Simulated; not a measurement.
# The self-interstitial S_i (6-fold void) in MgSc2S4 (Fd-3m) at charge −2, part 2 of 2

Wanted: the geometry of S_i (6-fold void) at charge −2 in MgSc2S4 (Fd-3m), and the states that it brings. We take a cell of 56 host atoms with 1 S put in.

Plane-wave PAW DFT, PBEsol; relaxation and single points of a defect supercell at fixed charge in a uniform background.

So far: Set-up; Relaxation, PBEsol.

### 3. Single point

Level of this step: plane-wave PAW DFT, PBEsol; single point of a charged defect supercell on the structure relaxed with PBEsol.

Defect states can disperse in a cell of this size, so the energy is taken again at a 2×2×2 shifted mesh, on the relaxed structure. This run also reports how far each state near the gap is spread.

The sampling is now a 2×2×2 shifted mesh.

qm2.point/input.yaml reads:

```yaml
crystal:
  checkpoint: "../qm2.relax.run"
  host: checkpoint
total_charge: -2
basis:
  ecutwfc: 420
  xc_grid: 2
hamiltonian:
  xc: pbesol
kpoints:
  mp_grid: { grid: [2, 2, 2], shift: [0.5, 0.5, 0.5] }
scf:
  occupations: { method: fermi_dirac, width: 0.01 }
  max_iter: 100
output:
  forces: true
  eigenvalues: true
  charged_corrections:
    epsilon: 6.61
    static_epsilon: 15.67
    defect_position: [0.25, 0.25, 0.007651]
  eigenstates: { localisation: true }
  populations: true
  band_densities: [{ bands: [v1, v1] }, { bands: [c1, c1] }]
  write_density: true
  write_potential: true
  volumetric_format: npy
checkpoint:
  read: "../qm2.relax.run"
  write: "../qm2.point.run"
  compress: false
  write_wavefunctions: false
  write_every: 100000
```

The run is started by

```bash
dft run input.yaml --threads 4 --pin off --max-ram 14131MiB --backend cpu --events-out ev --progress --plain --runs-dir out
```

Numbers of over 12 decimals in the logs are rounded to 6 here.

What it wrote:

```text
[...]
crystal.checkpoint: the structure is that of <dir>, a `relax` run, at its step 12: its result, under pbesol at a charge of -2 e; 57 atoms read, 0 with a starting moment; crystal.structure_sha256 for this input is
[...]
Crystal: 57 atoms, lattice volume = 1184.527 Å³
Basis set: ecut = 420 eV, 23031 PW (Γ), exchange–correlation on 144×144×144 points (8 copies of the dense FFT grid, shifted against one another)
Bands: 285, of which v1, the nominal top of the filled ones, is band 228 counted from 1 (227 counted from 0)
Symmetry: 1 space group operations
[...]
k-points: 4 of 8 (time reversal used)
[...]
SCF iter   7: F=-78365.474237 eV  HF=-78365.474237 eV  |F-HF|=8.09e-9  |Δ(HF+E_count)|=   5.51e-8  Δρ=1.37e-6  dr2=3.76e-8  ethr=2.19e-11  ⟨swp⟩=10.2  Hψ=6916  notcnv=0
SCF 1 converged in 7 iterations: F = -78365.474237 eV  dr2 = 3.76e-8
[...]
SCF converged after 7 iterations
Free energy (F): -78365.474237 eV
[...]
Internal energy: -78365.474237 eV  (E = F + TS)
E sigma→0 (E₀):  -78365.474237 eV
Fermi energy:    7.499140 eV
[...]
--- Forces (eV/Å), atoms counted from 1 ---
  atom   1  Mg    -0.00740189    -0.00665347    -0.00334633
  atom   2  Mg    -0.00664964    -0.00152938    -0.00858266
  [... 1 atom left out ...]
  atom   4  Mg     0.00014555    -0.00137144     0.00323357
  atom   5  Mg     0.00805658     0.00919684    -0.00442714
  [... 11 atoms left out ...]
  atom  17  Sc     0.04634684     0.04025084    -0.00325673
  [... 3 atoms left out ...]
  atom  21  Sc     0.04661426     0.04149397    -0.00629247
  [... 3 atoms left out ...]
  atom  25  S     -0.00978380    -0.05628933     0.03041421
  [... 3 atoms left out ...]
  atom  29  S     -0.05165843    -0.04147553    -0.02968477
  [... 19 atoms left out ...]
  atom  49  S     -0.00073963    -0.00004029    -0.00913036
  [... 3 atoms left out ...]
  atom  53  S     -0.05793403    -0.00644427     0.03112738
  [... 3 atoms left out ...]
  atom  57  S      0.03943706     0.03132543     0.00325234
  max |Σ_I F_I| component: 2.46e-5 eV/Å
--- Charged-cell corrections in eV (Makov–Payne, q = -2.000 e, ε = 6.610 of the electrons, 15.670 with the ions) ---
[...]
E_corr1          = +1.168343  (monopole, q²α_M/2εL)
  F Makov-Payne    = n/a  (the rows are of the electrons' constant alone; dft place-levels tells what screens the charge)
[...]
--- Band table (eV) ---
[...]
[... further k-points left out ...]
--- Löwdin populations: 57 sites ---
  site symbol       q [e]
     0     Mg      8.5670
     1     Mg      8.5692
  [... 1 atom left out ...]
     3     Mg      8.5543
     4     Mg      8.5552
  [... 11 atoms left out ...]
    16     Sc     10.2545
  [... 3 atoms left out ...]
    20     Sc     10.2541
  [... 3 atoms left out ...]
    24      S      6.5880
  [... 3 atoms left out ...]
    28      S      6.5650
  [... 19 atoms left out ...]
    48      S      6.7326
  [... 3 atoms left out ...]
    52      S      6.5875
  [... 3 atoms left out ...]
    56      S      6.6389
  spilling = 0.005431 (of n_electrons = 456.000000)
--- Band densities, each state counted as filled ---
  window                                       electrons  max residual (eV)  cut levels
  bands: [v1, v1]                               2.000000             3.4e-9           0
  bands: [c1, c1]                               2.000000             1.3e-4           0
```

Wall time 80 s (4 threads of Arm Neoverse V2, shared host); peak memory 5.7 GiB.

In the SCF lines HF is the Harris–Foulkes energy and dr2 the Hartree energy of the density residual, in eV; the loop may stop once dr2 is under the threshold and the program's other checks hold. Hψ counts applications of the Hamiltonian.

Under PBEsol at a 2×2×2 shifted mesh the largest force component on this structure is 0.06 eV/Å.

From eigenstates.tsv, first k-point; energies on the run's zero. The participation number counts the atoms that a state is spread over, of 57; bands count from 0.

```tsv
spin	band	energy (eV)	occupation	participation	largest share on	share
both	222	5.761	2.00	28.8	S29	0.07
both	223	5.886	2.00	16.9	S57	0.18
both	224	5.947	2.00	37.3	S57	0.05
both	225	5.974	2.00	28.7	S29	0.10
both	226	6.604	2.00	8.1	S57	0.28
both	227	7.007	2.00	7.9	S57	0.28
both	228	7.986	0.00	32.5	Sc16	0.07
both	229	8.101	0.00	21.1	Sc16	0.12
both	230	8.160	0.00	21.3	Sc22	0.10
both	231	8.326	0.00	24.8	Sc20	0.09
both	232	8.405	0.00	26.7	Sc12	0.10
```

Under PBEsol at the first k-point of a 2×2×2 shifted mesh, the highest filled state is spread over 8 of 57 atoms, and the lowest empty one, 0.98 eV above it, is spread over 33 of 57 atoms.

Löwdin populations of the atoms near the centre, and their excess over far atoms of the same element, which can also hold differences between inequivalent host sites (the log counts sites from 0):

```tsv
atom	distance from the centre (Å)	electrons	excess
S57	1.16	6.639	-0.082
Sc17	2.09	10.254	0.046
Sc21	2.09	10.254	0.045
S49	2.27	6.733	0.012
Mg5	2.50	8.555	-0.014
S25	2.69	6.588	-0.133
S53	2.70	6.587	-0.133
S29	2.90	6.565	-0.156
```

Smooth density of the highest filled band in the ab plane at fractional z = 0.008, through the centre, with atoms of Mg and S within 0.45 Å of it.

Ten steps, logarithmic in the rise over the least value, from '_' (0.00 Å⁻³) to '@' (0.22 Å⁻³), each cell a mean:
```
__________________________....______________________________
____________________________________________________________
____________________________________________________________
______________________________________......________________
______________________________________......________________
____________________________________________________________
________________________________________________....________
______________________________________________......________
________________________________________________....________
____________________________________________________________
____________________________________________________________
....______..............____....____________________________
....____..::::----------::..__..__________________________..
....__..::----==++******++--..____________________________..
______..::--==++**%%@@%%##++::..____________________________
______....::::--**%%@@@@%%++--..____________________________
____________..::--**%%%%##++--..____________________________
____________::------++**++==--..____________________________
____________..::::..::====--::....__________________________
______________..____::------::..____________________________
____________________..::::::..______________________________
____________________......__________________________________
__________________________....______________________________
________________________........____________________________
```
Columns run along a (10.6 Å), rows up along b (10.6 Å). Atoms in or near the plane, at fractional coordinates: Mg at (0.00, 0.00), Mg at (0.49, 0.49), S at (0.32, 0.32).

Smooth density of the lowest empty band in the ab plane at fractional z = 0.008, through the centre, with atoms of Mg and S within 0.45 Å of it.

Ten steps, logarithmic in the rise over the least value, from '_' (0.02 × 1e-3 Å⁻³) to '@' (4.01 × 1e-3 Å⁻³), each cell a mean:
```
%%%%%%##++::--++####**==**%%@@@@@@@@%%++==++==::::++%%@@%%%%
%%%%%%##++..==**##%%##==##@@@@@@@@@@##++++**++--..++%%@@@@@@
%%%%##**--::++**%%%%##==##%%%%%%%%%%++**####**==..--**%%%%%%
**++++--::--++**##%%##++==****++++==++##%%##**==::..--++****
::....::--====++++****++--::::::--++######**++++==--::....::
----==++++==============--::::::--++******++++++++++++++==--
==++++******++==------::....__....::--======++++**######**++
====++**####**++==::....::::::--::::....::--++**##%%%%**++==
****++==**####**==::..==++**********++::__--++**####**++++**
@@@@%%**==**##**==..--**##%%%%%%%%%%##++..::==****++++%%%%@@
@@@@%%**::++**++--__==**##%%##%%%%%%%%**--__--======##@@@@@@
@@@@%%**----====::__--**##**######%%%%**--__::--::++%%@@@@@@
%%%%##**--::----::..--++****######%%##**--__::::::++%%@@@@@@
******++--..::::..--++**********##%%##++::__::--::==%%%%%%##
==--==--::......==**######******####**==....--====--==++++==
++******++--::--**%%@@%%**==========--::..::--++**######****
****####**==::--**%%%%##==::..__....::::::----++**%%%%%%%%##
********++--::::==++++--::::----==++++++====--==++########**
========--::::..::::::..::----==++**##****++======++++++++==
::........::::----==--::..::::--==**######**++====--::....::
**++==--....--==++****----====----==++**##**++==--::--++****
######++--..--++**##**====****######**==++**++==::--**##%%%%
########==..--++**##**====**%%%%@@@@%%++==++++--..++##%%%%%%
@@######++::::++******==++##%%@@@@@@%%**--====::::++%%@@%%%%
```
Columns run along a (10.6 Å), rows up along b (10.6 Å). Atoms in or near the plane, at fractional coordinates: Mg at (0.00, 0.00), Mg at (0.49, 0.49), S at (0.32, 0.32).

Valence density in the ab plane at fractional z = 0.008, through the centre, with atoms of Mg and S within 0.45 Å of it. It is the smooth field of the valence electrons, not physical close to the nuclei.

Ten steps, logarithmic in the rise over the least value, from '0' (0 e/Å³) to '9' (19 e/Å³), each cell a mean:
```
861000000000000000110000000048
311100000011100001111000000002
001110000112110012221100000000
000110000011110011221100000000
000000000001000001111000000000
000000000000000000000000000000
000000000000000000000000000000
001110000000000000000000111110
011211000011100000000000122211
011111000011100000000000122210
001110000000024310000000111100
000000000000169840000000000000
000000000000169950000000000000
001110011111125420000000011110
011111123333210001110000112110
001111134433210000110000011110
000000123443210000000000000000
000000123333210000000000000000
000000011222100000000000000000
000000000111100001110000000000
000000000011110011111000011100
000000000011110011111000001100
530000000001100001110000000025
972000000000000000000000000059
```
Columns run along a (10.6 Å), rows up along b (10.6 Å). Atoms in or near the plane, at fractional coordinates: Mg at (0.00, 0.00), Mg at (0.49, 0.49), S at (0.32, 0.32).

From the caveats of place-levels on the PBEsol run of this state at a 2×2×2 shifted mesh, each cut to its opening words:

- charge −2: it parts from the run at its places by a charge that spreads by about 2.4 Å along one vector (1.8 Å or more is wide), by its potential at epsilon 6.61, taken [...]
- charge −2: the far atoms show a dipole or second moment of the defect's charge, for which the correction takes or leaves out 0.064 eV: further moments aren't read, and [...]
- charge −2: its displacements don't fall off away from the defect: farther atoms stand 0.04 Å off the host's places

### 4. Outcome

| Item | Value |
| --- | --- |
| charge | −2 |
| total moment | none, the run has no spin polarisation |
| energy gained in the first finished relaxation of this state as set up | 4.72 eV, from the start as set up |
| largest displacement from the places given at the start | 1.16 Å |
| neighbours of S57 | Mg 2.40, Sc 2.50, Sc 2.50, Mg 2.51, S 2.63, S 2.77, S 2.77 Å |
| highest filled state at the first k-point | spread over 8 of 57 atoms |
| lowest empty state at the first k-point | 0.98 eV above it, spread over 33 of 57 atoms |

At charge −2 the cell relaxes by 4.72 eV from its start (a figure that depends in part on that start) in its first finished relaxation; after the last one (PBEsol) atoms stand up to 1.16 Å from the places given at the start; at the first k-point the highest filled state is spread over 8 of 57 atoms and the lowest empty one lies 0.98 eV above it. place-levels (PBEsol) holds charge −2 at 0 μB (lowest) and 2 μB (0.27 eV over the lowest), and puts (−1/−2) at 2.23 eV (with band filling) above the valence top, with a gap of 1.46 eV. The energy fell by 4.722 eV from the randomly displaced start; against the sites as typed, S57 ends farthest off, by 1.16 Å, once the mean shift is taken out. S57 ends 1.16 Å from where it was put, so the defect's name tells the start alone. Against a neutral run at the same places, place-levels reads the difference in charge as wide (2.38 Å where it is widest against the cell, wide from 1.83 Å); the carrier so read can be that of either run. Limits: PBEsol makes the gap too small and tends to spread out bound carriers.

[Logs are printed without paths, hosts, clocks, repeated set-up lines and the standing remarks that a program may print on its own settings, such as how far it seeks lower states.]

[Hosts, paths, dates, database ids (printed as entryN), source tags and the programs' standing remarks are cut or masked in the printed files.]

[A defect's name tells the site on which it was built; relaxed atoms can leave that site.]

[For some hosts the program warned that the k-mesh of the response run may be too coarse for force constants and the static dielectric constant; such warnings are not shown here.]
